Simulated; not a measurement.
# Charge state 0 of Li_Mg in MgO (Fm-3m), part 2 of 2

Wanted: the geometry of Li_Mg at charge 0 in MgO (Fm-3m), and the states that it brings. We take a cell of 54 host atoms with 1 Mg taken out and 1 Li put in.

Plane-wave PAW DFT, r2SCAN; relaxation and single points of a defect supercell.

So far: The structure; Relaxing the atoms, r2SCAN.

### Step 2. Relaxing the atoms, r2SCAN (continued)

Level of this step: plane-wave PAW DFT, r2SCAN; relaxation of all atoms of a defect supercell; PAW set soft_1.

The steps of the relaxation:

```
step  energy less that of the first step (eV)  largest force component (eV/Å)
   1                                   0.0000                          1.3822
   2                                  -0.7551                          0.6685
   3                                  -1.0426                          0.0680
   4                                  -1.0437                          0.0477
   5                                  -1.0450                          0.0072
```

The atoms that moved most (Å, from the sites as typed, ahead of the random displacement):

```
atom      dx      dy      dz  length
 O44  -0.052   0.000   0.000   0.052
 O34   0.052   0.000   0.000   0.052
 O50   0.001   0.000   0.051   0.051
 O28   0.000   0.000  -0.050   0.050
 O46   0.001   0.049   0.000   0.049
 O32  -0.001  -0.049   0.000   0.049
Mg13   0.025  -0.001  -0.025   0.035
Mg35  -0.024   0.001   0.025   0.035
```

The largest force component ends at 0.0072 eV/Å, within the tolerance of 0.02 eV/Å. The energy fell by 1.05 eV, counted from the randomly displaced start.

Neighbours of Li51 at the end:

```
atom  distance (Å)
 O32         2.151
 O28         2.153
 O46         2.154
 O34         2.154
 O50         2.155
 O44         2.157
Mg35         2.939
Mg33         2.939
Mg21         2.940
Mg13         2.942
Mg15         2.942
 Mg9         2.943
Mg37         2.944
Mg47         2.944
Mg53         2.946
Mg49         2.947
```

### Step 3. Levels and charges at this geometry

The relaxed structure is kept and the sampling changed to a 2×2×2 shifted mesh. This run also reports how far each state near the gap is spread, and the spin density at the nuclei.

The sampling is now a 2×2×2 shifted mesh.

q0_M1.point/input.yaml

```yaml
crystal:
  checkpoint: "../q0_M1.relax.run"
  host: checkpoint
basis:
  ecutwfc: 500
  xc_grid: 2
hamiltonian:
  xc: r2scan
  pseudopotentials: { kind: paw, paw: { folder: soft_1 } }
kpoints:
  mp_grid: { grid: [2, 2, 2], shift: [0.5, 0.5, 0.5] }
magnetization:
  spin_polarized: true
  initial_magnetization: 1
  spin_locking: { lock_magnetization: hard }
scf:
  occupations: { method: fermi_dirac, width: 0.01 }
  max_iter: 100
output:
  forces: true
  eigenvalues: true
  charged_corrections:
    epsilon: 3.24
    static_epsilon: 10.37
    defect_position: [0.666667, 0.666667, 0.333333]
  eigenstates: { localisation: true }
  populations: true
  efg: {}
  band_densities: [{ bands: [v1, v1] }, { bands: [c1, c1] }]
  write_density: true
  write_potential: true
  volumetric_format: npy
checkpoint:
  read: "../q0_M1.relax.run"
  write: "../q0_M1.point.run"
  compress: false
  write_wavefunctions: false
  write_every: 100000
```

Started as:

```bash
$ dft run input.yaml --threads 4 --pin off --max-ram 7536MiB --backend cpu --events-out ev --progress --plain --runs-dir out
```

Numbers of over 12 decimals in the logs are rounded to 6 here.

The program printed:

```text
[...]
crystal.checkpoint: the structure is that of <dir>, a `relax` run, at its step 5: its result, under r2scan at a charge of 0 e; 54 atoms read, 0 with a starting moment; crystal.structure_sha256 for this input is
[...]
Crystal: 54 atoms, lattice volume = 502.776 Å³
Basis set: ecut = 500 eV, 12675 PW (Γ), exchange–correlation on 144×144×144 points (8 copies of the dense FFT grid, shifted against one another)
Bands: 267, of which v1, the nominal top of the filled ones, is band 213 counted from 1 (212 counted from 0)
Symmetry: 1 space group operations
[...]
k-points: 4 of 8 (time reversal used)
[...]
Stability of the state it starts from, as read at its close in the collinear treatment: not read, because the mixer in use, unlike msr1, does not test its closes by its own steps (another_mixer); its run was given moments
Starting moments: Σ|m| = 1 μB on 54 of 54 sites; this step starts from the density that it was given
[...]
SCF iter  13: F=-65729.590899 eV  HF=-65729.590899 eV  |F-HF|=6.05e-9  |Δ(HF+E_count)|=   1.11e-8  Δρ=9.88e-7 (↑8.69e-7 ↓9.88e-7)  dr2=9.30e-9  dr2_τ=2.60e-10  dr2_m=2.69e-10  M=1.000 μB ∫|m|=1.147 μB  ethr=4.11e-12  ⟨swp⟩=6.0  Hψ=9369  notcnv=0
SCF 1 converged in 13 iterations: F = -65729.590899 eV  dr2 = 9.30e-9
[...]
this state was not tested for a lower state beside it, because the mixer in use, unlike msr1, does not test its closes by its own steps (another_mixer; see scf.mixing.algorithm and scf.lower_state_search)
SCF converged after 13 iterations
Magnetization: 1.0000 μB (213.0000 up, 212.0000 down)
Absolute magnetization: 1.1464 μB (∫|ρ↑−ρ↓|, with the PAW one-centre terms)
[...]
Per-site moments (μB) at R_I (Å): [(-0.000119694, 0.847175), (0.037249, 0.866705), (-0.000374837, 0.866469), [... 51 left out ...]
Free energy (F): -65729.590899 eV
[...]
Internal energy: -65729.586024 eV  (E = F + TS)
E sigma→0 (E₀):  -65729.588461 eV
Entropy (-TS):   -0.004875 eV (-0.090 meV/atom)
Fermi energy:    7.355484 (↑ 10.503317, ↓ 7.352472) eV
[...]
--- Forces (eV/Å), atoms counted from 1 ---
  atom   1  Mg    -0.03585066     0.03308482     0.04274998
  atom   2  O     -0.01615751     0.00035305    -0.00051231
  [... 6 atoms left out ...]
  atom   9  Mg    -0.02818784     0.00706920     0.01222055
  [... 3 atoms left out ...]
  atom  13  Mg    -0.03703267     0.00809813     0.02264376
  [... 1 atom left out ...]
  atom  15  Mg    -0.01828340     0.04056742     0.04281225
  [... 12 atoms left out ...]
  atom  28  O     -0.01493118     0.01747582     0.03682949
  [... 3 atoms left out ...]
  atom  32  O     -0.00102446     0.03453441     0.01806279
  [... 1 atom left out ...]
  atom  34  O     -0.04320619     0.00253251     0.01468103
  [... 9 atoms left out ...]
  atom  44  O      0.04289689    -0.00317467    -0.01443960
  [... 1 atom left out ...]
  atom  46  O      0.00087928    -0.03586184    -0.01973661
  [... 3 atoms left out ...]
  atom  50  O      0.01262387    -0.01980765    -0.04025397
  atom  51  Li    -0.00226880     0.00292389     0.00270936
  [... 3 atoms left out ...]
  max |Σ_I F_I| component: 5.05e-3 eV/Å
--- PAW observables at the nuclei: V_zz in 10²¹ V/m², potentials from the cell's mean, atoms counted from 1 ---
  [... 16 lines on atoms farther from the defect left out ...]
  atom   9  Mg V_zz =    -0.142432   η = 0.2639   by run symmetry: allowed
            electrostatic potential = -1105.357618 V   contact ρ = 7811.499835 e/Å³   contact ρ_s (e/Å³): all electrons -0.036565, valence -0.035313
  [... 6 lines on atoms farther from the defect left out ...]
  atom  13  Mg V_zz =    -0.142313   η = 0.1564   by run symmetry: allowed
[...]
atom  15  Mg V_zz =    -0.150552   η = 0.5498   by run symmetry: allowed
[...]
atom  28  O  V_zz =    -0.955862   η = 0.3921   by run symmetry: allowed
[...]
atom  32  O  V_zz =    -0.937872   η = 0.2515   by run symmetry: allowed
[...]
atom  34  O  V_zz =    -0.974127   η = 0.5085   by run symmetry: allowed
[...]
atom  44  O  V_zz =    -0.994905   η = 0.5731   by run symmetry: allowed
[...]
atom  46  O  V_zz =    -0.926493   η = 0.2263   by run symmetry: allowed
[...]
atom  50  O  V_zz =    -0.941489   η = 0.3559   by run symmetry: allowed
[...]
atom  51  Li V_zz =    -0.002808   η = 0.8121   by run symmetry: allowed
[...]
--- Band table (eV; the first three rows and the last of 8) ---
[...]
[... further k-points left out ...]
--- Löwdin populations: 54 sites ---
  site symbol       q [e]    m [muB]
     0     Mg      8.4368    -0.0022
     1      O      7.4011     0.0403
  [... 6 atoms left out ...]
     8     Mg      8.4303    -0.0021
  [... 3 atoms left out ...]
    12     Mg      8.4301    -0.0022
  [... 1 atom left out ...]
    14     Mg      8.4305    -0.0020
  [... 12 atoms left out ...]
    27      O      7.3736     0.0754
  [... 3 atoms left out ...]
    31      O      7.3749     0.0733
  [... 1 atom left out ...]
    33      O      7.3722     0.0777
  [... 9 atoms left out ...]
    43      O      7.3709     0.0799
  [... 1 atom left out ...]
    45      O      7.3751     0.0730
  [... 3 atoms left out ...]
    49      O      7.3741     0.0746
    50     Li      2.3167    -0.0039
  [... 3 atoms left out ...]
  spilling = 0.008527 (of n_electrons = 425.000000)
--- Band densities, each state counted as filled ---
  window                                       electrons  max residual (eV)  cut levels
  bands: [v1, v1]                    1.000000 + 1.000000             1.1e-4           0
  bands: [c1, c1]                    1.000000 + 1.000000             1.3e-4           0
```

It took 2.6 min on 4 threads of Intel Xeon Platinum 8259CL at 2.50GHz (Skylake/Cascade Lake), shared host; peak memory 3.9 GiB; 9.8 min of CPU time.

Under r2SCAN at a 2×2×2 shifted mesh the largest force component on this structure is 0.07 eV/Å.

From eigenstates.tsv, first k-point; energies on the run's zero. The participation number counts the atoms that a state is spread over, of 54; bands count from 0.

```
spin  band  energy (eV)  occupation  participation  largest share on  share
down   205        6.969        1.00           20.6               O32   0.08
down   206        7.057        1.00           25.0               O22   0.06
down   207        7.060        1.00           24.4               O14   0.07
down   208        7.066        1.00           25.0               O44   0.07
down   209        7.257        1.00           12.4               O46   0.15
down   210        7.268        1.00           11.9               O34   0.17
down   211        7.467        0.00           27.4               O32   0.06
down   212        7.473        0.00           26.6               O44   0.07
down   213       13.666        0.00           53.5                O6   0.02
down   214       15.569        0.00           53.1               O20   0.02
down   215       16.300        0.00           50.7               O20   0.03
  up   207        6.963        1.00           22.2               O46   0.08
  up   208        7.013        1.00           28.0               O28   0.06
  up   209        7.100        1.00           17.9               O34   0.12
  up   210        7.102        1.00           18.0               O46   0.11
  up   211        7.353        1.00           29.4               O34   0.05
  up   212        7.356        1.00           29.6               O46   0.05
  up   213       13.645        0.00           53.5                O6   0.02
  up   214       15.552        0.00           53.1               O20   0.02
  up   215       16.274        0.00           50.8                O8   0.03
  up   216       16.274        0.00           50.8               O30   0.03
  up   217       16.309        0.00           48.5                O6   0.04
```

Valence electrons by atom (Löwdin), nearest atoms first, with the excess over far atoms of the same element, which can also hold differences between inequivalent host sites (the log counts sites from 0):

```
atom  distance from the centre (Å)  electrons  excess
Li51                          0.00      2.317       -
 O32                          2.15      7.375  -0.031
 O50                          2.15      7.374  -0.031
 O46                          2.15      7.375  -0.030
 O28                          2.15      7.374  -0.032
 O44                          2.15      7.371  -0.035
 O34                          2.16      7.372  -0.033
Mg13                          2.94      8.430  -0.005
```

The largest moments in the atoms' spheres: O44 0.07, O34 0.07, O28 0.07, O50 0.07, O32 0.07, O46 0.07 μB.

Isotropic hyperfine couplings from the contact spin densities (Fermi contact term with core polarisation, no dipolar part), the largest:

```
atom  isotope  distance from the centre (Å)  contact spin density (e/Å³)  A (MHz)
 O44      17O                          2.15                       0.0666     -6.0
 O34      17O                          2.16                       0.0646     -5.8
 O28      17O                          2.15                       0.0620     -5.6
 O50      17O                          2.15                       0.0613     -5.5
 O32      17O                          2.15                       0.0600     -5.4
 O46      17O                          2.15                       0.0597     -5.4
Li51      7Li                          0.00                      -0.0122     -3.1
 O12      17O                          4.70                       0.0326     -2.9
 O18      17O                          4.70                       0.0319     -2.9
  O2      17O                          4.70                       0.0304     -2.7
```

Spin density in the ac plane at fractional y = 0.667, through the centre, with atoms of Mg and Li within 0.45 Å of it.

Values in units of 1e-4 e/Å³, 13 rows by 16 columns, each cell a mean:
```
-2.5 -1.5 -2.4 -2.6 -2.1 -1.0 -1.1 -1.9 -2.1 -1.8 -1.4 -1.6 -1.9 -3.1 -2.8 -1.9
-2.9 -1.7 -2.6 -1.5 -2.0 -3.5 -1.7 -1.7 -1.3 -0.8 -2.7 -1.9 -1.5 -1.4 -0.3 -2.7
-3.5 -1.5 -2.1 -2.5 -1.8 -3.5 -1.7 -0.4 -1.7 -1.4 -2.5 -2.2 -0.8 -1.7 -1.5 -2.3
-1.2 -2.4 -2.5 -2.1 -1.7 -2.1 -2.3 -2.8 -2.8 -1.4 -1.7 -1.4 -1.8 -2.1 -1.5 -1.2
-0.8 -1.7 -3.3 -3.2 -2.1 -1.0 -1.3 -4.1 -4.5 -3.1 -0.7 -1.1 -2.3 -3.3 -2.5 -1.1
-2.1 -1.4 -1.5 -0.3 -2.2 -3.6 -2.8 -3.7 -1.4 -0.9 -5.0 -3.2 -2.4 -1.7 -0.4 -2.3
-3.5 -1.2 -1.9 -1.5 -2.3 -5.2 -3.0 -2.6 -3.2 -1.3 -5.7 -4.2 -0.8 -3.3 -2.0 -2.8
-2.1 -1.2 -1.3 -1.6 -1.3 -2.5 -2.9 -1.1 -2.1 -1.8 -3.0 -3.8  0.1 -1.9 -2.6 -1.6
-1.5 -1.9 -3.3 -2.9 -1.6 -1.1 -1.7 -5.6 -5.6 -3.6 -6.1 -4.2 -4.4 -5.9 -4.7 -0.6
-2.0 -1.3 -1.7 -1.1 -1.6 -2.0 -1.7 -3.0 -0.8 -1.0 -4.4 -1.8 -2.2 -1.6 -1.5 -3.1
-4.6 -1.6 -1.9 -1.5 -1.6 -3.9 -2.1 -2.7 -2.6 -0.6 -6.1 -4.0 -1.6 -3.5 -1.9 -4.0
-3.8 -1.2 -0.6 -1.6 -1.4 -2.7 -1.7 -0.5 -2.3 -2.5 -4.3 -4.4  0.0 -2.7 -3.6 -2.9
-1.4 -2.5 -3.3 -2.8 -1.1 -0.8 -1.5 -2.8 -3.1 -1.8 -0.8 -1.5 -3.7 -4.7 -3.3 -0.7
```
Columns run along a (8.9 Å), rows up along c (8.9 Å). Atoms in or near the plane, at fractional coordinates: Mg at (0.00, 0.00), Mg at (0.00, 0.33), Mg at (0.00, 0.67), Mg at (0.33, 0.00), Mg at (0.34, 0.33), Mg at (0.34, 0.66), Mg at (0.67, 0.00), Li at (0.67, 0.33), Mg at (0.67, 0.66).

Electrostatic potential energy in the ac plane at fractional y = 0.667, through the centre, with atoms of Mg and Li within 0.45 Å of it. With pseudopotentials it is smooth inside the atoms' cores, unlike the true potential.

Ten even steps from '0' (-77 eV) to '9' (12 eV), each cell a mean:
```
0279998510589997203899973
6579999864689999756899998
9899999998899999998999999
9999999999999999999999999
9999999999999999999999999
8999998789999987789999877
3799996336999973258999852
0389997101799982005999850
0169998500489996103899983
5579999864689999745899998
9899999998899999988999999
9999999999999999999999999
9999999999999999999999999
8999998779999998999999877
4799996225999997689999841
0489997201699997558999840
0279998510489998667999972
5579999864689999988999998
9899999998899999999999999
9999999999999999999999999
9999999999999999999999999
8999998779999987789999876
3799996226999973148999841
0389996101799983004899840
```
Columns run along a (8.9 Å; values clipped at the 3rd and 97th percentile), rows up along c (8.9 Å). Atoms in or near the plane, at fractional coordinates: Mg at (0.00, 0.00), Mg at (0.00, 0.33), Mg at (0.00, 0.67), Mg at (0.33, 0.00), Mg at (0.34, 0.33), Mg at (0.34, 0.66), Mg at (0.67, 0.00), Li at (0.67, 0.33), Mg at (0.67, 0.66).

Valence density in the ac plane at fractional y = 0.667, through the centre, with atoms of Mg and Li within 0.45 Å of it. It is the smooth field of the valence electrons, not physical close to the nuclei.

Values in e/Å³, 13 rows by 16 columns, each cell a mean:
```
 9  1  0  0  1  9  4  0  0  0  5  7  0  0  0  2
 0  0  0  0  0  0  0  0  0  0  0  0  0  0  0  0
 0  0  0  0  0  0  0  0  0  0  0  0  0  0  0  0
 5  0  0  0  3  7  1  0  0  1  8  2  0  0  0  7
16  2  0  0  2 17  6  0  0  1 13 11  0  0  0  6
 1  0  0  0  0  1  1  0  0  0  0  1  0  0  0  0
 0  0  0  0  0  0  0  0  0  0  0  0  0  0  0  0
 1  0  0  0  2  3  0  0  0  0  1  0  0  0  0  3
16  1  0  0  3 20  5  0  0  0  5  3  0  0  0 12
 4  1  0  0  0  3  2  0  0  0  0  1  0  0  0  1
 0  0  0  0  0  0  0  0  0  0  0  0  0  0  0  0
 0  0  0  0  1  0  0  0  0  0  1  0  0  0  0  1
12  1  0  0  5 16  2  0  0  2 16  7  0  0  1 12
```
Columns run along a (8.9 Å), rows up along c (8.9 Å). Atoms in or near the plane, at fractional coordinates: Mg at (0.00, 0.00), Mg at (0.00, 0.33), Mg at (0.00, 0.67), Mg at (0.33, 0.00), Mg at (0.34, 0.33), Mg at (0.34, 0.66), Mg at (0.67, 0.00), Li at (0.67, 0.33), Mg at (0.67, 0.66).

From the caveats of place-levels on the r2SCAN run of this state at a 2×2×2 shifted mesh, each cut to its opening words:

- charge 0 (1 μB): its alignment with the host at atomic sites is doubtful: the cell is too small to show whether the defect's potential has decayed: take a larger one
- charge 0 (1 μB): its moments are held at its close (magnetization.spin_locking), by a field of 0.002 eV a Bohr magneton, and its energy and levels are of the state that this [...]
- charge 0 (1 μB): flagged: stability check not made

### Step 4. Summary of results

| Property | Result |
| --- | --- |
| charge | 0 |
| total moment | 1.00 μB, locked in the input |
| energy gained in the first finished relaxation of this state as set up | 1.05 eV, from the randomly displaced start |
| largest displacement from the ideal sites | 0.05 Å |
| neighbours of Li51 | O 2.15, O 2.15, O 2.15, O 2.15, O 2.16, O 2.16 Å |
| move of Li51 off its site | 0.00 Å |
| states at the filling edge | filled in part |
| largest moment in an atom's sphere | 0.07 μB on O44; 5 others come within a tenth of that |

What this shows: At charge 0 the cell relaxes by 1.05 eV from its start (a figure that depends in part on that start) in its first finished relaxation; after the last one (r2SCAN) atoms stand up to 0.05 Å from the ideal sites. place-levels (r2SCAN) holds charge 0 at 1 μB, and puts (+1/0) at 0.00 eV (with band filling) and (0/−1) at 0.20 eV above the valence top, with a gap of 5.68 eV. The energy fell by 1.045 eV from the randomly displaced start; against the sites as typed, O44 ends farthest off, by 0.05 Å. Under r2SCAN at a 2×2×2 shifted mesh, some levels at the filling edge are filled in part, under a smearing of 0.01 eV. Under r2SCAN the spin or a carrier reads as spread out; as far as it is, those hyperfine couplings shrink as the cell grows and aren't those of a centre alone. Limits: the images are only 8.9 Å apart; r2SCAN makes the gap too small and tends to spread out bound carriers.

[Logs are printed without paths, hosts, clocks, repeated set-up lines and the standing remarks that a program may print on its own settings, such as how far it seeks lower states.]

[Hosts, paths, dates, database ids (printed as entryN), source tags and the programs' standing remarks are cut or masked in the printed files.]

[A defect's name tells the site on which it was built; relaxed atoms can leave that site.]

[For some hosts the program warned that the k-mesh of the response run may be too coarse for force constants and the static dielectric constant; such warnings are not shown here.]
